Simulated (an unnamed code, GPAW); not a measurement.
# Energy-loss spectra of PtSeS (model structure) at finite momentum

What would EELS show for PtSeS (model structure) at finite q? The cell was made here by substitution or stacking, whether or not such a phase is known. The cell is first relaxed with the unnamed code.

Method: DFT, LDA, plane-wave PAW (GPAW data sets), scalar-relativistic, RPA, finite momentum transfer, in GPAW 26.7.0.

## 1. The structure

The cell holds 3 atoms: 1 Pt, 1 Se and 1 S. Its edges and angles: a = 3.590 Å, b = 3.590 Å, c = 28.680 Å, α = 90.0°, β = 90.0°, γ = 120.0°. The Se of the upper face replaced by S in a single layer of PtSe2. Vacuum lies along c. The height across the vacuum is the one that the program set for its solve, not the one typed.

## 2. Relaxation

The structure was built or cut out here, so it is relaxed before any spectrum is computed.

This step: DFT, LDA, plane-wave PAW, default files, scalar-relativistic, relaxation (unnamed code).

Contents of input.yaml:

```yaml
crystal:
  lattice:
    - [3.5902925469, 2.9e-09, 0.0]
    - [-1.795146276, 3.1092845512, 0.0]
    - [0.0, 0.0, 18.531]
  atoms:
    - { symbol: Pt, position: [0.3333333333, 0.6666666667, 0.5] }
    - { symbol: Se, position: [0.6666666667, 0.3333333333, 0.43416097] }
    - { symbol: S, position: [0.0, 0.0, 0.56583903] }
  periodic: [true, true, false]
kpoints:
  mp_grid: { grid: [7, 7, 1] }
scf:
  occupations: { method: fermi_dirac, width: 0.05 }
hamiltonian:
  xc: lda
output:
  forces: true
  stress: true
  write_density: true
  write_potential: true
  elf: true
  volumetric_format: npy
relax:
  f_tol: 0.02
  max_steps: 50
  cell: {}
```

Started as:

```console
> dft run input.yaml --threads 1 --pin off --max-ram 4096MiB --backend cpu --events-out ev --progress --plain --runs-dir out
```

Numbers of over 12 decimals in the logs are rounded to 6 here.

The log of the run:

```text
[...]
F+E_penalty+E_count = -18498.78517228 eV   max|allowed force component| = 7.166e-3 eV/Å   (the final SCF, on the basis selected at the relaxed cell)
  cell:  # Å, volume = 320.0917 Å³
    - [3.589884, 2.9219105331700965e-9, 0]
    - [-1.794942, 3.108931, 0]
    - [0, 0, 28.680252]
  atoms:
    - { symbol: Pt, position: [0.333333, 0.666667, 0.324643] }
    - { symbol: Se, position: [0.666667, 0.333333, 0.278516] }
    - { symbol: S, position: [0, -1.4524132900275062e-19, 0.366028] }
[key lines of the parts left out:]
SCF converged after 8 iterations
Free energy (F): -18498.785172 eV
Fermi energy:    -5.345512 eV
P = ½ c Tr σ = 0.0031 N/m
```

Run time: 26 s. Hardware: 1 thread of Intel Xeon Platinum 8488C (Sapphire Rapids), shared host; peak memory 0.5 GiB.

With the open boundary the program solves in a cell lengthened to 28.7 Å along the normal; volumes below are of that cell.

Relaxation path:

```csv
step,energy less that of the first step (eV),largest force component (eV/Å),volume (Å³)
1,0.0000,1.3523,320.16
2,-0.0550,0.3636,320.46
3,-0.0612,0.1327,320.46
4,-0.0619,0.0070,320.09
5*,-0.0619,0.0072,320.09
```

Relaxation steps marked * repeat the geometry before them on a plane-wave basis chosen anew for their cell, so energy and pressure can jump there.

Forces are held to the 6 operations that the run works with; a distortion that breaks them can't arise in this run.

```csv
cell as run,before,after,change
a (Å),3.590,3.590,-0.0 %
b (Å),3.590,3.590,-0.0 %
```

The atoms that moved most (Å, along periodic axes as changes of fractional coordinates times the final cell, across vacuum about the mean position):

```csv
atom,dx,dy,dz,length
Se2,0.000,0.000,-0.058,0.058
Pt1,0.000,0.000,0.045,0.045
S3,0.000,0.000,0.012,0.012
```

Final coordinates:

```xyz
3
Lattice="3.5899 0.0000 0.0000 -1.7949 3.1089 0.0000 0.0000 0.0000 28.6803" Properties=species:S:1:pos:R:3
Pt    0.0000    2.0726    9.3108
Se    1.7949    1.0363    7.9879
S     0.0000    0.0000   10.4978
```

The relaxation ends with a largest force component of 0.0072 eV/Å.

## 3. Ground state

First the ground state: is it a metal or has it a gap?

This step: DFT, LDA, plane-wave PAW (GPAW data sets), scalar-relativistic, ground state (GPAW 26.7.0).

The cell differs from the one that the last finished run ended in (c 28.680 → 18.531 Å).

Contents of gs.py:

```python
from ase import Atoms
from ase.dft.bandgap import bandgap
from gpaw import GPAW, PW, FermiDirac

atoms = Atoms(['Pt', 'Se', 'S'],
              cell=[[3.589883910727, 0.000000002922, 0.000000000000],
                    [-1.794941957894, 3.108930661866, 0.000000000000],
                    [0.000000000000, 0.000000000000, 18.531000000000]],
              scaled_positions=[[0.333333333333, 0.666666666667, 0.503669689200],
                                [0.666666666667, 0.333333333333, 0.432279229500],
                                [0.000000000000, 1.000000000000, 0.567720770500]],
              pbc=[True, True, False])
atoms.calc = GPAW(mode=PW(450), xc='LDA', kpts={'size': (7, 7, 1), 'gamma': True},
                  occupations=FermiDirac(0.05), maxiter=150, txt='gs.txt')
print('energy (eV)', atoms.get_potential_energy())
print('Fermi level (eV)', atoms.calc.get_fermi_level())
print('valence electrons', atoms.calc.get_number_of_electrons())
print('gap (eV)', bandgap(atoms.calc, output=None)[0])
print('direct gap (eV)', bandgap(atoms.calc, direct=True, output=None)[0])
atoms.calc.write('gs.gpw')
```

Started as:

```console
> OMP_NUM_THREADS=1 python gs.py
```

The log of the run:

```text
__  _  _
 | _ |_)|_||  |
 |__||  | ||/\| - 26.7.0

Versions:
  Python: 3.12.14
  ASE:    3.29.0
  Numpy:  2.5.5
  Scipy:  1.18.1
  Libxc:  7.0.0

Input parameters:
  mode=PW(ecut=450.000000),
  kpts=MonkhorstPack(size=(7, 7, 1), gamma=True),
  maxiter=150,
  occupations=Occupations(name='fermi-dirac', width=0.05, fixmagmom=False),
  xc=XC(name='LDA')

Diagonalizing LCAO Hamiltonian
Converting LCAO to pw mode

[...]
|         18 |         3.424 |     0.000 |
|         19 |         3.635 |     0.000 |

Gap: 1.618 eV
Transition (v -> c):
  (s=0, k=2, n=13, [0.29, -0.14, 0.00]) -> (s=0, k=6, n=14, [0.43, 0.29, 0.00])
Direct/indirect transitions are different
Direct gap: 1.807 eV
Transition at: (s=0, k=2, n=13, [0.29, -0.14, 0.00])
vacuum-level: 3.610  # V

--- standard output ---
energy (eV) -17.712095
Fermi level (eV) -1.748242
valence electrons 28.0
gap (eV) 1.618321
direct gap (eV) 1.806686
[key lines of the parts left out:]
Converged in 14 steps
Free energy:     -17.712095
dipole moment: (-6.047528, -9.792456, -0.057027)  # |e|*Ang
```

This step gave:

| Quantity | Value |
| --- | --- |
| energy | -17.71 eV |
| Fermi energy | -1.748 eV |
| gap on the k-mesh | 1.618 eV |
| direct gap on the mesh | 1.807 eV |
| electrons | 28 |

There is a gap, 1.62 eV on this mesh (points off the mesh can give less).

## 4. Bands for the response

The response needs many more empty bands than the density does.

This step: DFT, LDA, plane-wave PAW (GPAW data sets), scalar-relativistic, bands at fixed density (GPAW 26.7.0).

Contents of nscf.py:

```python
from ase.dft.bandgap import bandgap
from gpaw import GPAW, FermiDirac

calc = GPAW('gs.gpw').fixed_density(kpts={'size': (18, 18, 1), 'gamma': True}, nbands=56, convergence={'bands': 50},
                                    occupations=FermiDirac(0.001), txt='nscf.txt')
print('gap (eV)', bandgap(calc, output=None)[0])
print('direct gap (eV)', bandgap(calc, direct=True, output=None)[0])
print('top band over the Fermi level (eV)', min(calc.get_eigenvalues(kpt=k)[49] for k in range(len(calc.get_ibz_k_points()))) - calc.get_fermi_level())
calc.write('full.gpw', mode='all')
```

Started as:

```console
> OMP_NUM_THREADS=1 python nscf.py
```

The log of the run:

```text
Diagonalizing LCAO Hamiltonian
Converting LCAO to pw mode
convergence criteria:
- Maximum integral of absolute [eigenst]ate change: 4e-08 eV^2 / valence electron
maximum number of iterations: 150

SCF iterations
|iter     |      energy | eigst |  dens |
|iter:   1||             | +3.45 |       |
|iter:   2||             | +2.04 |       |
|iter:   3||             | +1.10 |       |
[...]
|iter:  14||             | -6.84 |       |
|iter:  15||             | -7.32 |       |
|iter:  16||             | -7.73c|       |
SCF steps: 16
  __  _  _
 | _ |_)|_||  |
 |__||  | ||/\| - 26.7.0

Versions:
  Python: 3.12.14
  ASE:    3.29.0
  Numpy:  2.5.5
  Scipy:  1.18.1
  Libxc:  7.0.0

Input parameters:
  mode=PW(ecut=450.000000),
  convergence={'bands': 50},
  gpts=array([18, 18, 96]),
  kpts=MonkhorstPack(size=(18, 18, 1), gamma=True),
  maxiter=150,
  nbands=56,
  occupations=Occupations(name='fermi-dirac', width=0.001, fixmagmom=False),
  parallel={},
  xc=XC(name='LDA')

--- standard output ---
gap (eV) 1.502290
direct gap (eV) 1.606202
top band over the Fermi level (eV) 18.104823
```

Read-outs, printed or worked out from the files:

* gap on the k-mesh: 1.502 eV
* direct gap on the mesh: 1.606 eV

## 5. Loss at finite momentum

At finite momentum transfer the loss function −Im 1/ε shows plasmons and single-particle transitions.

This step: DFT, LDA, plane-wave PAW (GPAW data sets), scalar-relativistic, RPA, finite momentum transfer (GPAW 26.7.0).

Contents of eels.py:

```python
import numpy as np
from gpaw.response.df import DielectricFunction

df = DielectricFunction('full.gpw', frequencies={'type': 'nonlinear', 'domega0': 0.03, 'omega2': 8},
                        ecut=50,
                        eta=0.05,
                        nbands=50,
                        truncation='2D',
                        txt='df.txt')
for i, q_c in enumerate([[0.0555555556, 0.0000000000, 0.0000000000], [0.1111111111, 0.0000000000, 0.0000000000], [0.2222222222, 0.0000000000, 0.0000000000], [0.3333333333, 0.0000000000, 0.0000000000], [0.5000000000, 0.0000000000, 0.0000000000]]):
    df.get_eels_spectrum(xc='RPA', q_c=np.array(q_c), filename=f'eels_{i}.csv')
```

Started as:

```console
> OMP_NUM_THREADS=1 python eels.py
```

The log of the run:

```text
Using integrator: PointIntegrator
NonLinearFrequencyDescriptor(from 0.000 to 75.033 eV, 513 points)
Nonperiodic BCs:  [False False  True]
Using integrator: PointIntegrator
NonLinearFrequencyDescriptor(from 0.000 to 75.033 eV, 513 points)
Nonperiodic BCs:  [False False  True]

Calculating chi0 body with:
    Ground state adapter containing:
    Number of spins: 1
    Number of kpoints: 324
    Number of irreducible kpoints: 37
    Number of completely occupied states: 14
    Number of partially occupied states: 14

    Linear response parametrization:
    q_c: [0.0555555556, 0.0, 0.0]
    Number of frequency points: 513
    Planewave cutoff: 50.0
    Number of bands: 50
    Number of planewaves: 155
    Broadening (eta): 0.05

Integrating chi0 body.

Symmetries of q_c:
    Direct symmetries (Uq -> q): 2
    Indirect symmetries (TUq -> q): 0
In total 2 allowed symmetries.

171 groups of equivalent kpoints. 47.222222% reduction.

Integral kind: spectral function
```

Read-outs, printed or worked out from the files:

```
centre of weight of the strongest loss peak in the window : 8.591 eV
```

The loss function −Im 1/ε(q,E) has structure finer than the step of the table below, so its rows give means over 1 eV, whole bins alone (the curve runs from 0 to 18.0 eV). Peaks (eV: height): q = 0.11 Å⁻¹ 4.7: 0.846, 8.6: 1.77, 13.3: 1.17; q = 0.22 Å⁻¹ 4.8: 0.351, 8.8: 0.796, 14.4: 0.822, 17.8: 0.824; q = 0.45 Å⁻¹ 8.9: 0.304; q = 0.67 Å⁻¹ 8.6: 0.182; q = 1.01 Å⁻¹ 4.1: 0.0580, 8.3: 0.138.

The momentum lies along (0.87, 0.50, 0.00); shown as far as the bands summed reach, 18 eV; for a sheet the height is as the program scales it. Table of loss function −Im 1/ε(q,E) by energy loss; means over each step:

```csv
energy loss (eV),q = 0.11 Å⁻¹,q = 0.22 Å⁻¹,q = 0.45 Å⁻¹,q = 0.67 Å⁻¹,q = 1.01 Å⁻¹
1,0.00584,0.00258,0.00101,6.6e-4,4.8e-4
2,0.124,0.0485,0.0193,0.0126,0.0123
3,0.300,0.107,0.0501,0.0390,0.0253
4,0.524,0.211,0.0974,0.0665,0.0427
5,0.626,0.292,0.136,0.0817,0.0350
6,0.433,0.255,0.140,0.0766,0.0493
7,0.562,0.263,0.169,0.120,0.0735
8,1.05,0.385,0.203,0.160,0.107
9,1.29,0.685,0.267,0.162,0.115
10,0.745,0.464,0.217,0.140,0.0984
11,0.723,0.504,0.263,0.171,0.106
12,0.797,0.511,0.295,0.195,0.121
13,1.02,0.618,0.333,0.216,0.143
14,1.07,0.759,0.368,0.245,0.148
15,0.834,0.742,0.409,0.251,0.166
16,0.762,0.723,0.415,0.271,0.165
17,0.708,0.778,0.492,0.323,0.198
```

## 6. What came out

- centre of weight of the strongest loss peak in the window (loss at finite momentum, q = 0.11 per Å): 8.59 eV

In words: At q = 0.11 Å⁻¹ the loss function has distinct maxima near 4.8 eV, 8.6 eV, 10.6 eV and 13.4 eV. Heights and fine structure depend on the k-mesh and the broadening typed. Spin-orbit coupling is left out although heavy atoms are present. The window ends at 18 eV, and stronger loss can lie above it. Excitons are missing, and the LDA gap sets the onset of loss too low as a rule.

[Machine, clock and banner lines and Python warnings are left out of the logs.]

[Logs are printed without paths, hosts, clocks, repeated set-up lines and the standing remarks that a program may print on its own settings, such as how far it seeks lower states.]

[Hosts, paths, dates, database ids (printed as entryN), source tags and the programs' standing remarks are cut or masked in the printed files.]
